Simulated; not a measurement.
# The substitutional impurity F_O in SiO2 (P3_121) at charge +1

Wanted: the geometry of F_O at charge +1 in SiO2 (P3_121), and the states that it brings. We take a cell of 72 host atoms with 1 O taken out and 1 F put in.

Method: plane-wave PAW DFT, r2SCAN; relaxation and single points of a defect supercell at fixed charge in a uniform background.

### 1. The structure

The cell holds 72 atoms: 24 Si, 47 O and 1 F. Cell: a = 9.842 Å, b = 9.842 Å, c = 10.833 Å, α = 90.0°, β = 90.0°, γ = 120.0°. It derives from SiO2 (space group P3_121). Nearest the centre at fractional (0.293, 0.428, 0.559): F14 at 0.00 Å, Si10 at 1.61 Å, Si30 at 1.62 Å, O16 at 2.62 Å, O34 at 2.62 Å, O9 at 2.62 Å, O35 at 2.64 Å, O4 at 2.65 Å. The cell carries charge +1.

Structure file:

```xyz
72
Lattice="9.8422 0.0000 0.0000 -4.9211 8.5236 0.0000 0.0000 0.0000 10.8331" Properties=species:S:1:pos:R:3 pbc="T T T"
Si    1.3066    2.2631    0.0000
Si   -1.1539    1.9987    3.6110
Si    2.3079    0.0000    1.8055
O     0.3072    1.7610    4.2497
O     0.7818    3.6474    0.6387
O    -1.0891    3.1152    2.4442
O     1.3715    1.1466    1.1668
O     3.2424    0.6144    2.9723
O     2.7678    2.5008    4.7778
Si    1.3066    2.2631    5.4165
Si   -1.1539    1.9987    9.0276
Si    2.3079    0.0000    7.2220
O     0.3072    1.7610    9.6663
F     0.7818    3.6474    6.0552
O    -1.0891    3.1152    7.8608
O     1.3715    1.1466    6.5833
O     3.2424    0.6144    8.3889
O     2.7678    2.5008   10.1944
Si   -1.1539    6.5249    0.0000
Si   -3.6145    6.2605    3.6110
Si   -0.1527    4.2618    1.8055
O    -2.1533    6.0228    4.2497
O    -1.6787    7.9092    0.6387
O    -3.5496    7.3770    2.4442
O    -1.0891    5.4084    1.1668
O     0.7818    4.8762    2.9723
O     0.3072    6.7626    4.7778
Si   -1.1539    6.5249    5.4165
Si   -3.6145    6.2605    9.0276
Si   -0.1527    4.2618    7.2220
O    -2.1533    6.0228    9.6663
O    -1.6787    7.9092    6.0552
O    -3.5496    7.3770    7.8608
O    -1.0891    5.4084    6.5833
O     0.7818    4.8762    8.3889
O     0.3072    6.7626   10.1944
Si    6.2277    2.2631    0.0000
Si    3.7672    1.9987    3.6110
Si    7.2290    0.0000    1.8055
O     5.2283    1.7610    4.2497
O     5.7029    3.6474    0.6387
O     3.8320    3.1152    2.4442
O     6.2926    1.1466    1.1668
O     8.1635    0.6144    2.9723
O     7.6889    2.5008    4.7778
Si    6.2277    2.2631    5.4165
Si    3.7672    1.9987    9.0276
Si    7.2290    0.0000    7.2220
O     5.2283    1.7610    9.6663
O     5.7029    3.6474    6.0552
O     3.8320    3.1152    7.8608
O     6.2926    1.1466    6.5833
O     8.1635    0.6144    8.3889
O     7.6889    2.5008   10.1944
Si    3.7672    6.5249    0.0000
Si    1.3066    6.2605    3.6110
Si    4.7684    4.2618    1.8055
O     2.7678    6.0228    4.2497
O     3.2424    7.9092    0.6387
O     1.3715    7.3770    2.4442
O     3.8320    5.4084    1.1668
O     5.7029    4.8762    2.9723
O     5.2283    6.7626    4.7778
Si    3.7672    6.5249    5.4165
Si    1.3066    6.2605    9.0276
Si    4.7684    4.2618    7.2220
O     2.7678    6.0228    9.6663
O     3.2424    7.9092    6.0552
O     1.3715    7.3770    7.8608
O     3.8320    5.4084    6.5833
O     5.7029    4.8762    8.3889
O     5.2283    6.7626   10.1944
```

Known beforehand: the electronic dielectric constant, (2.49, 2.49, 2.52), and the static one, (4.64, 4.64, 4.86), computed on the host (DFPT, PBEsol, on the r2SCAN cell), and a cell off the functional's own equilibrium shifts the ionic part.

The cell's shortest repeat is 9.8 Å.

### 2. Relaxing the atoms, r2SCAN

Each atom starts 0.05 Å or so off its site in a random direction. Forces are taken at one point at (¼, ¼, ¼). The cell holds 1 electron fewer than the neutral one, with a uniform background that keeps it neutral on the whole.

Input file qp1.relax/input.yaml:

```yaml
crystal:
  lattice:
    - [4.92110207, 0.0, 0.0]
    - [-2.46055103, 4.2617994, 0.0]
    - [0.0, 0.0, 5.41653476]
  atoms:
    - { symbol: Si, position: [0.53102872, 0.53102872, 0.0] }
    - { symbol: Si, position: [0.0, 0.46897128, 0.66666667] }
    - { symbol: Si, position: [0.46897128, 0.0, 0.33333333] }
    - { symbol: O, position: [0.26903805, 0.413213, 0.78458424] }
    - { symbol: O, position: [0.586787, 0.85582505, 0.11791757] }
    - { symbol: O, position: [0.14417495, 0.73096195, 0.4512509] }
    - { symbol: O, position: [0.413213, 0.26903805, 0.21541576] }
    - { symbol: O, position: [0.73096195, 0.14417495, 0.5487491] }
    - { symbol: O, position: [0.85582505, 0.586787, 0.88208243] }
  supercell: [2, 2, 2]
  defects: [{ substitution: { at: 13, symbol: F } }]
total_charge: 1
basis:
  ecutwfc: 500
  xc_grid: 2
hamiltonian:
  xc: r2scan
  pseudopotentials: { kind: paw, paw: { folder: soft_1 } }
kpoints:
  mp_grid: { grid: [1, 1, 1], shift: [0.25, 0.25, 0.25] }
scf:
  occupations: { method: fixed }
  max_iter: 80
output:
  forces: true
  charged_corrections: { epsilon: [2.49, 2.49, 2.52], static_epsilon: [4.64, 4.64, 4.86] }
relax:
  f_tol: 0.02
  max_steps: 80
  random_displacement: { amplitude: 0.05, seed: 3009 }
checkpoint:
  write: "../qp1.relax.run"
  compress: false
  write_wavefunctions: true
  write_every: 100000
```

The run is started by

```console
dft run input.yaml --threads 4 --pin off --max-ram 15073MiB --backend cpu --events-out ev --progress --plain --runs-dir out
```

Numbers of over 12 decimals in the logs are rounded to 6 here.

Output:

```text
[... repeated set-up lines and file paths are left out, and long positions are rounded to six places ...]
Engine: dft, aarch64-unknown-linux-gnu
Pseudopotentials: kind: paw
Pseudopotential: Si, paw, valence charge 4, recommended cutoff 500 eV (meta_gga), soft_1/Si.paw
Pseudopotential: O, paw, valence charge 6, recommended cutoff 500 eV (meta_gga), soft_1/O.paw
Pseudopotential: F, paw, valence charge 7, recommended cutoff 500 eV (meta_gga), soft_1/F.paw
Functional definition: r2SCAN
  parameter k0 = 0.174
  parameter k1 = 0.065
  parameter a1 = 4.9479
  exchange = r2scan_x(k0 = k0, k1 = k1, a1 = a1)
  correlation = r2scan_c
Crystal: 72 atoms, lattice volume = 908.797 Å³
Basis set: ecut = 500 eV, 23025 PW (Γ), exchange–correlation on 144×144×160 points (8 copies of the dense FFT grid, shifted against one another)
Bands: 264, of which v1, the nominal top of the filled ones, is band 192 counted from 1 (191 counted from 0)
Symmetry: 1 space group operations
k-points: 1
Non-local potential: Si, projectors of the file, l = 0: 2, l = 1: 2, l = 2: 1
Non-local potential: O, projectors of the file, l = 0: 2, l = 1: 2, l = 2: 1
Non-local potential: F, projectors of the file, l = 0: 2, l = 1: 2, l = 2: 1
PAW form: soft (Blöchl's): semilocal exchange-correlation on the pseudo side does not see the compensation charge
PAW frozen core: Si, regenerated for the run's functional (the file was generated under x = pbe(κ = 0.804, μ = 0.219515), c = pbe(β = 0.066725))
PAW frozen core: O, regenerated for the run's functional (the file was generated under x = pbe(κ = 0.804, μ = 0.219515), c = pbe(β = 0.066725))
PAW frozen core: F, regenerated for the run's functional (the file was generated under x = pbe(κ = 0.804, μ = 0.219515), c = pbe(β = 0.066725))
PAW one-centre angular grid: Si, 302 points (default); XC on 160 Gauss nodes
PAW one-centre angular grid: O, 302 points (default); XC on 160 Gauss nodes
PAW one-centre angular grid: F, 302 points (default); XC on 160 Gauss nodes
Initial density: superposition of atomic densities (chi_scale 0.1, normalization cell, long waves kept (reshape's long-wave potential 0.30 eV rms))
Initial wavefunctions: pseudopotential atomic-orbital guess
Functional: x = r2scan, c = r2scan; τ floored in thin density (d = 2e-4 eV/Å³)
SCF iter   1: F=—  HF=-43003.179033 eV  |F-HF|=—  |Δ(HF+E_count)|=         —  Δρ=1.39e-1  dr2=1.71e2  dr2_τ=1.73e1  ethr=3.10e-3  ⟨swp⟩=7.0  Hψ=870  notcnv=0  defer=69
preconditioner: auto → Resta (q_TF=auto, 2.363 Å⁻¹)  ε∞=2.5  [insulator: Δε(μ)=7.437 eV  Ē_g=19.413 eV  n_scr=212 (ndim 8)  ℏωp=24.1 eV  f_vac=0.004  ε∞_Penn≈2.5]
SCF iter   2: F=—  HF=-42960.274864 eV  |F-HF|=—  |Δ(HF+E_count)|=    4.29e1  Δρ=4.65e-2  dr2=1.17e1  dr2_τ=3.35e0  ethr=3.10e-3  ⟨swp⟩=5.0  Hψ=621  notcnv=0  defer=70
SCF iter   3: F=—  HF=-42962.390712 eV  |F-HF|=—  |Δ(HF+E_count)|=    2.12e0  Δρ=2.29e-2  dr2=3.13e0  dr2_τ=1.95e-1  ethr=3.04e-3  ⟨swp⟩=4.0  Hψ=475  notcnv=0  defer=69
SCF iter   4: F=—  HF=-42962.597000 eV  |F-HF|=—  |Δ(HF+E_count)|=   2.06e-1  Δρ=4.18e-3  dr2=9.71e-2  dr2_τ=1.17e-2  ethr=8.16e-4  ⟨swp⟩=6.0  Hψ=356  notcnv=0  defer=70
SCF iter   5: F=—  HF=-42962.592296 eV  |F-HF|=—  |Δ(HF+E_count)|=   4.70e-3  Δρ=1.40e-3  dr2=1.22e-2  dr2_τ=1.51e-3  ethr=2.53e-5  ⟨swp⟩=5.0  Hψ=615  notcnv=0  defer=70
SCF iter   6: F=—  HF=-42962.596780 eV  |F-HF|=—  |Δ(HF+E_count)|=   4.48e-3  Δρ=3.57e-4  dr2=9.34e-4  dr2_τ=1.09e-4  ethr=3.18e-6  ⟨swp⟩=4.0  Hψ=393  notcnv=0  defer=70
SCF iter   7: F=—  HF=-42962.597968 eV  |F-HF|=—  |Δ(HF+E_count)|=   1.19e-3  Δρ=1.45e-4  dr2=1.48e-4  dr2_τ=1.72e-5  ethr=2.43e-7  ⟨swp⟩=3.0  Hψ=392  notcnv=0  defer=70
SCF iter   8: F=-42962.597986 eV  HF=-42962.597980 eV  |F-HF|=5.62e-6  |Δ(HF+E_count)|=   1.19e-5  Δρ=2.96e-5  dr2=5.42e-6  dr2_τ=5.32e-7  ethr=2.60e-9  ⟨swp⟩=4.0  Hψ=1131  notcnv=0
SCF 1 converged in 8 iterations: F = -42962.597986 eV  dr2 = 5.42e-6
  greatest PAW one-centre occupation: 0.936 electrons in one spin orbital (limit 2), on the F atom at site 13 (counted from 0), in its partial waves of l = 0
relax step   1: F+E_penalty+E_count = -42962.59798592 eV  Δ(F+E_penalty+E_count) = +0.000e0 eV  max|allowed force component| = 7.235e0 eV/Å  Δτ_max = 0.0000 Å  (8 SCF iters, dr2 threshold 1.00e-5 eV, accepted)
[... the SCF cycles and remarks between the steps are left out from here to the last step ...]
relax step   2: F+E_penalty+E_count = -42965.35926393 eV  Δ(F+E_penalty+E_count) = -2.761e0 eV  max|allowed force component| = 4.566e0 eV/Å  Δτ_max = 0.0712 Å  (6 SCF iters, dr2 threshold 1.00e-4 eV, accepted)
relax step   3: F+E_penalty+E_count = -42967.39832688 eV  Δ(F+E_penalty+E_count) = -2.039e0 eV  max|allowed force component| = 2.601e-1 eV/Å  Δτ_max = 0.1662 Å  (6 SCF iters, dr2 threshold 1.00e-4 eV, accepted)
relax step   4: F+E_penalty+E_count = -42967.41624292 eV  Δ(F+E_penalty+E_count) = -1.792e-2 eV  max|allowed force component| = 1.417e-1 eV/Å  Δτ_max = 0.2000 Å  (7 SCF iters, dr2 threshold 4.23e-6 eV, accepted)
relax step   5: F+E_penalty+E_count = -42967.44457327 eV  Δ(F+E_penalty+E_count) = -2.833e-2 eV  max|allowed force component| = 6.656e-2 eV/Å  Δτ_max = 0.1042 Å  (8 SCF iters, dr2 threshold 1.26e-6 eV, accepted)
relax step   6: F+E_penalty+E_count = -42967.44606653 eV  Δ(F+E_penalty+E_count) = -1.493e-3 eV  max|allowed force component| = 2.612e-2 eV/Å  Δτ_max = 0.0201 Å  (6 SCF iters, dr2 threshold 9.77e-7 eV, accepted)
SCF iter   1: F=—  HF=-42967.444109 eV  |F-HF|=—  |Δ(HF+E_count)|=         —  Δρ=5.25e-4  dr2=1.65e-3  dr2_τ=1.97e-2  ethr=4.23e-6  ⟨swp⟩=5.0  Hψ=525  notcnv=0  defer=70
SCF iter   2: F=—  HF=-42967.445652 eV  |F-HF|=—  |Δ(HF+E_count)|=   1.54e-3  Δρ=3.03e-4  dr2=5.95e-4  dr2_τ=2.78e-5  ethr=4.29e-7  ⟨swp⟩=2.0  Hψ=466  notcnv=0  defer=70
SCF iter   3: F=—  HF=-42967.445565 eV  |F-HF|=—  |Δ(HF+E_count)|=   8.72e-5  Δρ=9.66e-5  dr2=4.80e-5  dr2_τ=9.52e-6  ethr=1.55e-7  ⟨swp⟩=2.0  Hψ=388  notcnv=0  defer=70
SCF iter   4: F=—  HF=-42967.446300 eV  |F-HF|=—  |Δ(HF+E_count)|=   7.35e-4  Δρ=3.78e-5  dr2=5.92e-6  dr2_τ=6.77e-7  ethr=1.25e-8  ⟨swp⟩=2.0  Hψ=388  notcnv=0  defer=68
SCF iter   5: F=—  HF=-42967.446303 eV  |F-HF|=—  |Δ(HF+E_count)|=   2.81e-6  Δρ=1.25e-5  dr2=9.60e-7  dr2_τ=1.34e-7  ethr=1.54e-9  ⟨swp⟩=2.0  Hψ=388  notcnv=0  defer=68
SCF iter   6: F=-42967.446303 eV  HF=-42967.446303 eV  |F-HF|=1.23e-8  |Δ(HF+E_count)|=   2.30e-9  Δρ=3.00e-6  dr2=5.57e-8  dr2_τ=3.96e-9  ethr=2.60e-11  ⟨swp⟩=3.0  Hψ=992  notcnv=0
SCF 7 converged in 6 iterations: F = -42967.446303 eV  dr2 = 5.57e-8
relax step   7: F+E_penalty+E_count = -42967.44630311 eV  Δ(F+E_penalty+E_count) = -2.366e-4 eV  max|allowed force component| = 7.236e-3 eV/Å  Δτ_max = 0.0070 Å  (6 SCF iters, accepted)
NSCF: frozen V_eff on 1 k-points
the band table was solved once a step of the walk had ended and its energy, with any forces and stress, was formed, with the checks that follow a solve (1436 applications of the Hamiltonian). They found nothing against the state; [...]
iter 1 solved again at ethr=1.45e-11 eV; its pass at ethr=3.10e-3 eV (dr2=5.58e-8 eV) is discarded
SCF iter   1: F=—  HF=-42967.446303 eV  |F-HF|=—  |Δ(HF+E_count)|=         —  Δρ=3.01e-6  dr2=5.58e-8  dr2_τ=3.97e-9  ethr=1.45e-11  ⟨swp⟩=1.0  Hψ=734  notcnv=0
SCF iter   2: F=-42967.446303 eV  HF=-42967.446303 eV  |F-HF|=5.60e-10  |Δ(HF+E_count)|=  9.97e-10  Δρ=1.40e-6  dr2=1.38e-8  dr2_τ=4.77e-10  ethr=1.45e-11  ⟨swp⟩=4.0  Hψ=679  notcnv=0
SCF 8 converged in 2 iterations: F = -42967.446303 eV  dr2 = 1.38e-8
NSCF: frozen V_eff on 1 k-points
the band table was solved once a step of the walk had ended and its energy, with any forces and stress, was formed, with the checks that follow a solve (933 applications of the Hamiltonian). They found nothing against the state; [...]
SCF converged after 2 iterations
Free energy (F): -42967.446303 eV
Harris-Foulkes:  -42967.446303 eV  (|F-HF|=5.60e-10)
Internal energy: -42967.446303 eV  (E = F + TS)
E sigma→0 (E₀):  -42967.446303 eV
Fermi energy:    2.043921 eV
--- Per-component energies (eV) ---
  E_band       = -1982.882698
  E_kinetic    = 9414.330191
  E_local      = -23694.680632  (includes V_loc(G=0)·N_el)
  E_nonlocal   = 3022.938030
  E_hartree    = 8701.795611
  E_xc         = -4716.950619
  E_vxc        = -6218.823899  (∫ρ·V_xc dr)
  E_paw        = -20445.908743  (= ΣΔE_a)
  E_vpaw       = -2300.387442  (= ΣTr[D̂ρ^β])
  E_aug_tail   = 0.013747  (compensation charges beyond the density's cutoff)
  E_vtau       = 390.135965  (kinetic-family band-sum trace: ∫τ·v_τ [+ j·A + Jᵃ·Aᵃ] dr)
  E_ewald      = -15245.616869
  E_core_change = -3.367019  (= ΣΔE_core)
  E_smearing   = -0.000000  (= −TS)
  E_closure    = -0.000000  (closes the sum)
  E_deformation_potential = 11.841002  (in the stress; not in F)
  Σ components = -42967.446303   (vs F -42967.446303, Δ=0.00e0)
--- Forces (eV/Å), atoms counted from 1 ---
  atom   1  Si    -0.00010549     0.00076866    -0.00020409
  atom   2  Si     0.00134699    -0.00109786    -0.00052139
  [... 1 atom left out ...]
  atom   4  O      0.00039550     0.00029197     0.00027211
  [... 4 atoms left out ...]
  atom   9  O     -0.00053582     0.00061033    -0.00039810
  atom  10  Si    -0.00347968     0.00279799     0.00085392
  [... 3 atoms left out ...]
  atom  14  F     -0.00116437    -0.00723425    -0.00074250
  atom  15  O     -0.00037167     0.00181975    -0.00062119
  atom  16  O     -0.00049914     0.00249234    -0.00086272
  [... 9 atoms left out ...]
  atom  26  O      0.00066956    -0.00005324    -0.00006683
  [... 3 atoms left out ...]
  atom  30  Si     0.00098962     0.00067872     0.00055340
  [... 3 atoms left out ...]
  atom  34  O     -0.00098410    -0.00098929     0.00041644
  atom  35  O     -0.00086515    -0.00209697    -0.00100210
  [... 37 atoms left out ...]
  max |Σ_I F_I| component: 8.95e-4 eV/Å
--- Charged-cell corrections in eV (Makov–Payne, q = +1.000 e, ε = [4.640, 4.640, 4.860]) ---
  F (periodic)     = -42967.446303  (uncorrected; the corrections below are reported, never added to it)
  E_corr1          = +0.447975  (monopole, q²α_M/2ε̄L, of the cell on which ε is isotropic)
  F Makov-Payne    = -42966.998329  (F + E_corr1; no measured alignment; for a localised charge, not one spread in a band: unchecked)
  no potential alignment in this run, which stands beside a crystal: run the host's input off dft write-host-input, and read the two finished runs by dft place-levels (neither reads a slab, a wire or a sheet, whose cell leaves a vacuum)
--- Band table (eV) ---
  k-point 0: bands = ["-24.6906", "-18.2899", "-18.1896", "-18.0129", [... 256 left out ...] "14.8613", "14.9449", "14.9858", "15.0323"]
--- Relaxed structure (7 steps of the walk, 7 accepted, 0 SCFs on fresh bases) ---
  F+E_penalty+E_count = -42967.44630311 eV   max|allowed force component| = 7.236e-3 eV/Å
  atoms:
    - { symbol: Si, position: [0.267040, 0.267053, 0.001301] }
    - { symbol: Si, position: [-0.004388, 0.238139, 0.331933] }
    [... 1 atom left out ...]
    - { symbol: O, position: [0.131633, 0.213576, 0.396067] }
    [... 4 atoms left out ...]
    - { symbol: O, position: [0.428145, 0.295421, 0.438180] }
    - { symbol: Si, position: [0.262374, 0.248748, 0.494928] }
    [... 3 atoms left out ...]
    - { symbol: F, position: [0.297330, 0.422149, 0.565165] }
    - { symbol: O, position: [0.073417, 0.358561, 0.722450] }
    - { symbol: O, position: [0.207934, 0.132920, 0.609169] }
    [... 9 atoms left out ...]
    - { symbol: O, position: [0.364230, 0.572312, 0.275944] }
    [... 3 atoms left out ...]
    - { symbol: Si, position: [0.230348, 0.505788, 0.677200] }
    [... 3 atoms left out ...]
    - { symbol: O, position: [0.207894, 0.627176, 0.597986] }
    - { symbol: O, position: [0.369456, 0.573557, 0.773698] }
    [... 37 atoms left out ...]
```

It took 2.5 min on 4 threads of Arm Neoverse V1, shared host; peak memory 2.1 GiB; 9.7 min of CPU time.

The steps of the relaxation:

| step | energy less that of the first step (eV) | largest force component (eV/Å) |
| --- | --- | --- |
| 1 | 0.0000 | 7.2353 |
| 2 | -2.7613 | 4.5664 |
| 3 | -4.8003 | 0.2601 |
| 4 | -4.8183 | 0.1417 |
| 5 | -4.8466 | 0.0666 |
| 6 | -4.8481 | 0.0261 |
| 7 | -4.8483 | 0.0072 |

The atoms that moved most (Å, from the sites as typed, ahead of the random displacement, the mean shift of all atoms taken out):

| atom | dx | dy | dz | length |
| --- | --- | --- | --- | --- |
| Si10 | 0.051 | -0.147 | -0.052 | 0.164 |
| Si30 | -0.070 | 0.045 | 0.117 | 0.143 |
| O34 | 0.048 | -0.067 | -0.103 | 0.132 |
| F14 | 0.066 | -0.053 | 0.070 | 0.110 |
| O4 | -0.064 | 0.055 | 0.043 | 0.095 |
| O15 | 0.046 | -0.063 | -0.032 | 0.085 |
| Si2 | -0.062 | 0.027 | -0.013 | 0.069 |
| Si12 | 0.022 | -0.035 | 0.046 | 0.062 |

The largest force component ends at 0.0072 eV/Å, within the tolerance of 0.02 eV/Å. The energy fell by 4.85 eV, counted from the randomly displaced start.

Neighbours of F14 at the end:

```
atom  distance (Å)
Si10         1.739
Si30         1.769
 O16         2.569
  O9         2.591
 O34         2.598
 O35         2.602
 O15         2.602
  O4         2.623
```

(Continued in part 2 of 2.)

[Logs are printed without paths, hosts, clocks, repeated set-up lines and the standing remarks that a program may print on its own settings, such as how far it seeks lower states.]

[Hosts, paths, dates, database ids (printed as entryN), source tags and the programs' standing remarks are cut or masked in the printed files.]

[A defect's name tells the site on which it was built; relaxed atoms can leave that site.]

[For some hosts the program warned that the k-mesh of the response run may be too coarse for force constants and the static dielectric constant; such warnings are not shown here.]
